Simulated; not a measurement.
## k-point convergence of GW for InSe (layers cut from the bulk crystal)

How dense a mesh does GW need for InSe (layers cut from the bulk crystal), and how does the time grow?

Program: an electronic-structure code. Level of theory: G0W0 on PBE, plane waves, PAW. Results are calculated unless marked as measured.

### Step 1. The starting structure

The cell holds 4 atoms: 2 Se and 2 In. Cell: a = 4.028 Å, b = 4.028 Å, c = 34.000 Å, α = 90.0°, β = 90.0°, γ = 120.0°. It derives from InSe. Vacuum lies along c.

The structure was relaxed with PBE-D3(BJ). The runs that relaxed it are not among those shown. The default PAW set here is soft_1. Its files were made with PBE. The Coulomb interaction is cut off across the vacuum.

### Step 2. The 3×3×1 mesh

G0W0 replaces the xc potential by the self-energy, built once from these orbitals. Only a window of levels is corrected, while the sums run over the empty bands that the input names.

File input.yaml:

```yaml
crystal:
  lattice:
    - [4.0283038166, 0.0, 0.0]
    - [-2.0141519083, 3.4886134394, 0.0]
    - [0.0, 0.0, 34.0]
  atoms:
    - { symbol: Se, position: [0.3333333333, 0.6666666667, 0.4208363843] }
    - { symbol: In, position: [0.6666666667, 0.3333333333, 0.4589065086] }
    - { symbol: In, position: [0.6666666667, 0.3333333333, 0.5410934914] }
    - { symbol: Se, position: [0.3333333333, 0.6666666667, 0.5791636157] }
  periodic: [true, true, false]
kpoints:
  mp_grid: { grid: [3, 3, 1] }
hamiltonian:
  xc: pbe
  pseudopotentials: { kind: paw, paw: { folder: "./paw" } }
scf:
  occupations: { method: fixed }
gw:
  n_empty_bands: 360
  ecut_chi: 48.0
  qp_bands: [v2, c2]
  qp_kpoints: band_edges
  screening: { model: contour_deformation }
```

On the command line:

```bash
> dft run input.yaml --threads 3 --pin off --max-ram 92160MiB --backend cuda --events-out ev --progress --plain --runs-dir out --devices 1 --max-vram 13GiB
```

Numbers of over 12 decimals in the logs are rounded to 6 here.

What it wrote:

```text
GPUs: using 1 of 1 available (devices: 1).
Engine: dft, x86_64-unknown-linux-gnu
Pseudopotentials: kind: paw
Pseudopotential: Se, paw, valence charge 16, recommended cutoff 420 eV (normal), <dir>
Pseudopotential: In, paw, valence charge 13, recommended cutoff 420 eV (normal), <dir>
Functional definition: PBE
  parameter kappa = 0.804
  parameter beta = 0.066725
  exchange = pbe_x(kappa = kappa, mu = beta*pi^2/3)
  correlation = pbe_c(beta = beta)
device memory: the entry about to start is reckoned to put 4.2 GiB on a device that reports 59.7 GiB free (of which the cap on the GPU budget leaves the run 13.0 GiB)
GPU FFT provider: cuFFT
GPU libraries: cuBLAS 13.8.2, cuFFT 12.4.0, cuSOLVER 12.3.4
Crystal: 4 atoms, lattice volume = 477.809 Å³
Basis set: ecut = 420 eV, 9353 PW (Γ)
Bands: 35, of which v1, the nominal top of the filled ones, is band 29 counted from 1 (28 counted from 0)
Symmetry: 12 space group operations
Space group: P-6m2 (ITA 187), of the structure as read, at distance tolerance 7.8e-5 Å
k-points: 3 of 9 (time reversal used)
Non-local potential: Se, projectors of the file, l = 0: 2, l = 1: 2, l = 2: 3, l = 3: 1
Non-local potential: In, projectors of the file, l = 0: 2, l = 1: 2, l = 2: 2, l = 3: 1
PAW form: soft (Blöchl's): semilocal exchange-correlation on the pseudo side does not see the compensation charge
PAW one-centre angular grid: Se, 590 points (default); XC on 64 Gauss nodes
PAW one-centre angular grid: In, 590 points (default); XC on 64 Gauss nodes
Initial density: superposition of atomic densities (neutral atoms: chi_scale 0, normalization atom)
Initial wavefunctions: pseudopotential atomic-orbital guess
GPU buffer pool allocated for 174960 grid points (all kernels)
GPU transforms: local potential and band sums: pruned to the plane-wave sphere, on 27×27×225
Functional: x = pbe(κ = 0.804, μ = 0.219515), c = pbe(β = 0.066725)
SCF iter   1: F=—  HF=-22136.283916 eV  |F-HF|=—  |Δ(HF+E_count)|=         —  Δρ=1.53e-2  dr2=2.25e0  ethr=3.10e-3  ⟨swp⟩=6.3  Hψ=428  notcnv=0  defer=12
preconditioner: auto → Resta (q_TF=auto, 1.920 Å⁻¹)  ε∞=1.6  [insulator: Δε(μ)=1.818 eV  Ē_g=13.590 eV  n_scr=62 (ndim 8)  ℏωp=10.5 eV  f_vac=0.731  ε∞_Penn≈1.6  vacuum switching on, ρ_ref=1.3e-2 e/Å³]
SCF iter   2: F=—  HF=-22135.877622 eV  |F-HF|=—  |Δ(HF+E_count)|=   4.06e-1  Δρ=8.13e-3  dr2=8.73e-1  ethr=3.10e-3  ⟨swp⟩=4.3  Hψ=213  notcnv=0  defer=12
SCF iter   3: F=—  HF=-22135.764888 eV  |F-HF|=—  |Δ(HF+E_count)|=   1.13e-1  Δρ=4.73e-3  dr2=1.63e-1  ethr=1.50e-3  ⟨swp⟩=3.7  Hψ=168  notcnv=0  defer=12
SCF iter   4: F=—  HF=-22135.754842 eV  |F-HF|=—  |Δ(HF+E_count)|=   1.00e-2  Δρ=1.95e-3  dr2=2.38e-2  ethr=2.81e-4  ⟨swp⟩=3.0  Hψ=163  notcnv=0  defer=12
SCF iter   5: F=—  HF=-22135.753507 eV  |F-HF|=—  |Δ(HF+E_count)|=   1.34e-3  Δρ=4.47e-4  dr2=8.05e-4  ethr=4.10e-5  ⟨swp⟩=3.0  Hψ=166  notcnv=0  defer=12
SCF iter   6: F=—  HF=-22135.753792 eV  |F-HF|=—  |Δ(HF+E_count)|=   2.85e-4  Δρ=9.28e-5  dr2=4.54e-5  ethr=1.39e-6  ⟨swp⟩=3.3  Hψ=227  notcnv=0  defer=12
SCF iter   7: F=—  HF=-22135.753814 eV  |F-HF|=—  |Δ(HF+E_count)|=   2.17e-5  Δρ=3.20e-5  dr2=4.41e-6  ethr=7.83e-8  ⟨swp⟩=2.3  Hψ=201  notcnv=0  defer=12
SCF iter   8: F=—  HF=-22135.753820 eV  |F-HF|=—  |Δ(HF+E_count)|=   6.76e-6  Δρ=6.93e-6  dr2=1.95e-7  ethr=7.60e-9  ⟨swp⟩=3.0  Hψ=181  notcnv=0  defer=12
SCF iter   9: F=-22135.753820 eV  HF=-22135.753820 eV  |F-HF|=1.60e-10  |Δ(HF+E_count)|=   1.09e-7  Δρ=1.53e-6  dr2=1.28e-8  ethr=1.72e-10  ⟨swp⟩=17.7  Hψ=550  notcnv=0
SCF 1 converged in 9 iterations: F = -22135.753820 eV  dr2 = 1.28e-8
[...]
device memory: the entry about to start is reckoned to put 5.7 GiB (of the 5.8 GiB reckoned in all, the device holds 0.1 GiB already) on a device that reports 60.0 GiB free (of which the cap on the GPU budget leaves the run 12.9 GiB)
NSCF: frozen V_eff on 3 k-points
[...]
device memory: the entry about to start is reckoned to put 6.8 GiB on a device that reports 59.9 GiB free (of which the cap on the GPU budget leaves the run 13.0 GiB)
NSCF: frozen V_eff on 3 k-points
WARN: eigensolver did not converge (k=1): 2 band(s) unlocked after 6 eigensolves, warm-restarted (20 sweeps on the last) at ethr=5.01e-12 eV (storage-precision floor; scheduled 1.00e-12 eV) (lowest unlocked band 392, counted from 0; max residual 4.57e-4 eV among the unlocked bands, 4.57e-4 eV over every band; other slots of this pass that fall short are told together in one closing line; warning suppressed until the next SCF loop or pass starts)
G₀W₀ screening: q 1/3
[... further progress lines ...]
device memory: the entry about to start is reckoned to put 1.3 GiB on a device that reports 69.9 GiB free (of which the cap on the GPU budget leaves the run 13.0 GiB)
NSCF: frozen V_eff on 1 k-points
SCF converged after 9 iterations
Free energy (F): -22135.753820 eV
Harris-Foulkes:  -22135.753820 eV  (|F-HF|=1.60e-10)
Internal energy: -22135.753820 eV  (E = F + TS)
E sigma→0 (E₀):  -22135.753820 eV
Fermi energy:    -5.984427 eV
--- Per-component energies (eV) ---
  E_band       = -1628.433445
  E_kinetic    = 658.477802
  E_local      = -136203.580281  (includes V_loc(G=0)·N_el)
  E_nonlocal   = -54.456266
  E_hartree    = 67630.699517
  E_xc         = -455.430462
  E_vxc        = -358.553793  (∫ρ·V_xc dr)
  E_paw        = -12679.459400  (= ΣΔE_a)
  E_vpaw       = -931.724361  (= ΣTr[D̂ρ^β])
  E_aug_tail   = -0.000450  (compensation charges beyond the density's cutoff)
  E_ewald      = 58967.995719
  E_smearing   = -0.000000  (= −TS)
  E_closure    = 0.000000  (closes the sum)
  Σ components = -22135.753820   (vs F -22135.753820, Δ=0.00e0)
--- Band table (eV) ---
  k-point 0: bands = [... 25 lower, -6.3362, -6.2609, -6.2609, -5.9844, -4.2982, -3.0841, -0.8641 (-0.8641°), -0.8641 (-0.8641°), ... 2 higher]
  k-point 1: bands = [... 25 lower, -7.6007, -7.1609, -6.9997, -6.2561, -3.4126, -3.2785, -1.3860, -1.0975, ... 2 higher]
  k-point 2: bands = [... 25 lower, -8.6281, -7.6294, -7.1657, -6.9908, -3.3479, -2.8110, -1.8877, -0.8732, ... 2 higher]
  ° read free of the cell's end (the report's vacuum.weakly_bound_levels)
--- G₀W₀: contour deformation, 6 samples at zero and on the imaginary axis and 1 off it, 9 q-points, 360 empty bands' worth ---
  eigenvalues of the whole cell's RPA ε∞ on this k-mesh (on a slab, of 1 + 4πα/V) = 1.2083, 3.9823, 3.9823; static W/v taken at q = 0 is 0.425253
  band pass: the eigensolver left bands unlocked in 1 slot; of largest residual, k=1: 1 band unlocked, the lowest band 393 (counted from 1), max residual 4.57e-4 eV over all its bands; `*` marks the rows of those k-points, and any row can be off: every row's sums read bands of every k-point
  gw.qp_kpoints: band_edges: 2 of 3 stored k-points solved, in 1 pass; an edge of the gap read off the rows below is read off those points alone
    valence top: of the k-points left out ik 2 came nearest to being solved in a further pass, in band 29 (counted from 1, as in the quasiparticle table): it holds the edge there only if its correction is more favourable than any solved in that band by at least 1.006 eV; those differ by 0.093 eV
    conduction bottom: of the k-points left out ik 2 came nearest to being solved in a further pass, in band 30 (counted from 1, as in the quasiparticle table): it holds the edge there only if its correction is more favourable than any solved in that band by at least 0.836 eV; those differ by 0.115 eV
    ik  band        ε_KS         Σx   Σc(E_QP)       V_xc       Z   E_QP_lin       E_QP  E_QP is
     0    28     -6.2609   -18.2765     2.3559   -15.6250  0.7177    -6.5595    -6.5564  root
     0    29     -5.9844   -14.8362     1.3955   -13.2673  0.7312    -6.1587    -6.1578  root
     0    30     -4.2982    -9.7311    -3.0572   -13.2185  0.7499    -3.8627    -3.8680  root
     0    31     -3.0841    -7.8106    -3.7614   -12.0996  0.7413    -2.5512    -2.5565  root
     1    28     -6.9997   -17.6573     2.4784   -14.8214  0.7094    -7.3624    -7.3572  root *
     1    29     -6.2561   -15.4466     1.6208   -13.5593  0.7295    -6.5248    -6.5225  root *
     1    30     -3.4126    -6.9958    -3.3806   -10.6920  0.7534    -3.0939    -3.0970  root *
     1    31     -3.2785   -10.1731    -3.3220   -14.0838  0.7447    -2.6780    -2.6898  root *
```

It took 28 s on 1 × NVIDIA H100 80GB HBM3 (shared by 6 runs) with 3 threads of AMD EPYC 7R13 (Zen 3), shared host; peak memory 1.5 GiB.

Reading the cycles: dr2 is the Hartree energy of the density residual (eV), the measure of convergence; HF is the Harris–Foulkes estimate of the energy, which meets the free energy F at convergence.

This step gave:

| Property | Result |
| --- | --- |
| bands summed | 389 |
| plane waves in the screening matrix | 351 |
| q-points in the mesh | 9 |
| G0W0 gap on the mesh | 2.290 eV |
| k of the valence top | 0, 0, 0 |
| k of the conduction bottom | 0, 0, 0 |
| starting gap on the mesh | 1.686 eV |
| Z at the valence top | 0.7312 |
| Z at the conduction bottom | 0.7499 |
| least direct G0W0 gap on the computed points | 2.290 eV |

The gap on the mesh goes from 1.69 eV to 2.29 eV, a correction of +0.60 eV. Between the two edge states, bare exchange in place of the xc potential would open the gap by 5.06 eV, and correlation takes back 4.45 eV.

### Step 3. The 6×6×1 mesh

A second mesh at equal bands and cutoff isolates the sampling error.

input.yaml, as its differences from that of step 2:

```diff
@@ -12,3 +12,3 @@
 kpoints:
-  mp_grid: { grid: [3, 3, 1] }
+  mp_grid: { grid: [6, 6, 1] }
 hamiltonian:
```

What it wrote:

```text
GPUs: using 1 of 1 available (devices: 1).
[...]
GPU FFT provider: cuFFT
GPU libraries: cuBLAS 13.8.2, cuFFT 12.4.0, cuSOLVER 12.3.4
Crystal: 4 atoms, lattice volume = 477.809 Å³
Basis set: ecut = 420 eV, 9353 PW (Γ)
Bands: 35, of which v1, the nominal top of the filled ones, is band 29 counted from 1 (28 counted from 0)
Symmetry: 12 space group operations
[...]
k-points: 7 of 36 (time reversal used)
[...]
GPU buffer pool allocated for 174960 grid points (all kernels)
[...]
SCF iter   1: F=—  HF=-22136.543488 eV  |F-HF|=—  |Δ(HF+E_count)|=         —  Δρ=1.45e-2  dr2=1.99e0  ethr=3.10e-3  ⟨swp⟩=6.7  Hψ=1002  notcnv=0  defer=28
[...]
SCF iter   9: F=-22136.077138 eV  HF=-22136.077138 eV  |F-HF|=1.18e-9  |Δ(HF+E_count)|=   2.25e-8  Δρ=1.60e-6  dr2=1.55e-8  ethr=1.72e-10  ⟨swp⟩=18.6  Hψ=1330  notcnv=0
SCF 1 converged in 9 iterations: F = -22136.077138 eV  dr2 = 1.55e-8
[...]
0    28     -6.3645   -17.9251     1.8913   -15.6233  0.7405    -6.7794    -6.7749  root
     0    29     -6.0585   -15.2852     1.4619   -13.3027  0.7448    -6.5863    -6.5791  root
     0    30     -4.3655    -9.9168    -2.6523   -13.2535  0.7745    -3.6716    -3.6811  root
     0    31     -3.1481    -8.1370    -3.2844   -12.1132  0.7783    -2.4477    -2.4564  root
     1    28     -6.6353   -17.7103     1.9631   -15.3027  0.7374    -7.0854    -7.0798  root
     1    29     -5.9899   -15.5605     1.4631   -13.5883  0.7466    -6.5057    -6.4991  root
     1    30     -3.4512   -10.6603    -2.8796   -14.3525  0.7638    -2.6219    -2.6385  root
     1    31     -2.4828    -7.4190    -3.4375   -11.5024  0.7696    -1.8242    -1.8369  root
[...]
6    28     -7.2467   -16.8304     2.3577   -13.9286  0.7115    -7.8027    -7.7908  root
     6    29     -7.0579   -14.8617     1.4818   -12.7882  0.7482    -7.6594    -7.6496  root
     6    30     -3.4144    -6.9348    -2.9644   -10.3081  0.7740    -3.0016    -3.0055  root
     6    31     -2.8805   -10.4005    -3.2777   -14.5839  0.7611    -1.9512    -1.9748  root
[key lines of the parts left out:]
SCF converged after 9 iterations
Free energy (F): -22136.077138 eV
Fermi energy:    -5.989945 eV
```

The job ended after 44 s (1 × NVIDIA H100 80GB HBM3 (shared by 6 runs) with 3 threads; peak memory 1.8 GiB).

This step gave:

| Quantity | Value |
| --- | --- |
| bands summed | 389 |
| plane waves in the screening matrix | 351 |
| q-points in the mesh | 36 |
| G0W0 gap on the mesh | 2.818 eV |
| k of the valence top | 0, 0.1667, 0 |
| k of the conduction bottom | 0, 0, 0 |
| starting gap on the mesh | 1.624 eV |
| Z at the valence top | 0.7466 |
| Z at the conduction bottom | 0.7745 |
| least direct G0W0 gap on the computed points | 2.898 eV |

Against the run with 3×3×1 mesh, 360 empty bands, screening to 48 eV, the gap moves by +0.53 eV, while the start moved by −0.06 eV. A band edge is found at another k point on this mesh.

### Step 4. The 9×9×1 mesh

input.yaml, as its differences from that of step 3:

```diff
@@ -12,3 +12,3 @@
 kpoints:
-  mp_grid: { grid: [6, 6, 1] }
+  mp_grid: { grid: [9, 9, 1] }
 hamiltonian:
```

What it wrote:

```text
GPUs: using 1 of 1 available (devices: 1).
[...]
GPU FFT provider: cuFFT
GPU libraries: cuBLAS 13.8.2, cuFFT 12.4.0, cuSOLVER 12.3.4
Crystal: 4 atoms, lattice volume = 477.809 Å³
Basis set: ecut = 420 eV, 9353 PW (Γ)
Bands: 35, of which v1, the nominal top of the filled ones, is band 29 counted from 1 (28 counted from 0)
Symmetry: 12 space group operations
[...]
k-points: 12 of 81 (time reversal used)
[...]
1    31     -2.5617    -8.5051    -3.3354   -12.5930  0.7739    -1.7965    -1.8092  root
[...]
11    28     -7.2500   -16.8367     2.3422   -13.9297  0.7150    -7.8274    -7.8148  root
    11    29     -7.0605   -14.8674     1.4602   -12.7887  0.7517    -7.6888    -7.6790  root
    11    30     -3.4169    -6.9406    -2.9381   -10.3082  0.7782    -2.9835    -2.9873  root
    11    31     -2.8833   -10.3868    -3.2614   -14.5849  0.7645    -1.9239    -1.9465  root
[key lines of the parts left out:]
SCF converged after 9 iterations
Free energy (F): -22136.083353 eV
Fermi energy:    -5.995501 eV
```

Wall time 63 s (1 × NVIDIA H100 80GB HBM3 (shared by 6 runs) with 3 threads); peak memory 2.3 GiB; 64 s of CPU time.

This step gave:

* bands summed: 389
* plane waves in the screening matrix: 351
* G0W0 gap on the mesh: 2.874 eV
* k of the valence top: 0.1111, 0.1111, 0
* k of the conduction bottom: 0, 0, 0
* starting gap on the mesh: 1.627 eV
* least direct G0W0 gap on the computed points: 2.960 eV

Against the run with 6×6×1 mesh, 360 empty bands, screening to 48 eV, the gap moves by +0.06 eV. A band edge is found at another k point on this mesh.

### Step 5. The meshes together

Times are wall times on 1 × NVIDIA H100 80GB HBM3 (shared by 6 runs) with 3 threads of AMD EPYC 7R13 (Zen 3), shared host, good to a factor of about two.

```tsv
mesh	points	irreducible	start (eV)	G0W0 (eV)	shift (eV)	mean of 1 + 4πα/V (set by the cell height)	time
3×3×1	9	3	1.686	2.290	+0.604	3.06	28 s
6×6×1	36	7	1.624	2.818	+1.193	2.24	44 s
9×9×1	81	12	1.627	2.874	+1.246	2.15	63 s
```

### Step 6. Outcome

| Quantity | Value |
| --- | --- |
| 3×3×1 | 2.290 eV (shift +0.604) |
| 6×6×1 | 2.818 eV (shift +1.193) |
| 9×9×1 | 2.874 eV (shift +1.246) |
| settings | PBE start, 360 empty bands, 48 eV |

**Reading.** The shift is +0.60 eV on 3×3×1 and +1.25 eV on 9×9×1. On 9×9×1 the edges lie at (0.111, 0.111, 0.000) and Γ, on 6×6×1 at (0.000, 0.167, 0.000) and Γ, so these two shifts belong to different pairs of states. The mean of 1 + 4πα/V (set by the cell height) ranges from 2.15 to 3.06 and ends at 2.15; the coarsest mesh overstates it. The starting gap changes too, by 0.06 eV, since the meshes hold different points and converge the density differently. From 9 to 81 points the time grows 2.3-fold. Bands and cutoff are modest here, so the values stand off the basis limit. The many-body steps are scalar-relativistic: spin-orbit coupling is not in them.

[Paths, hosts, dates, memory and timing lines, banners, echoed tables and standing remarks are left out of the program output.]

[Logs are printed without paths, hosts, clocks, repeated set-up lines and the standing remarks that a program may print on its own settings, such as how far it seeks lower states.]

[Runs of the session that timed out or met a known fault of the program may be left out.]

[Cells called generated may have been cut or substituted from an entry of the Crystallography Open Database or the Materials Project.]

[Hosts, paths, dates, database ids (printed as entryN), source tags and the programs' standing remarks are cut or masked in the printed files.]
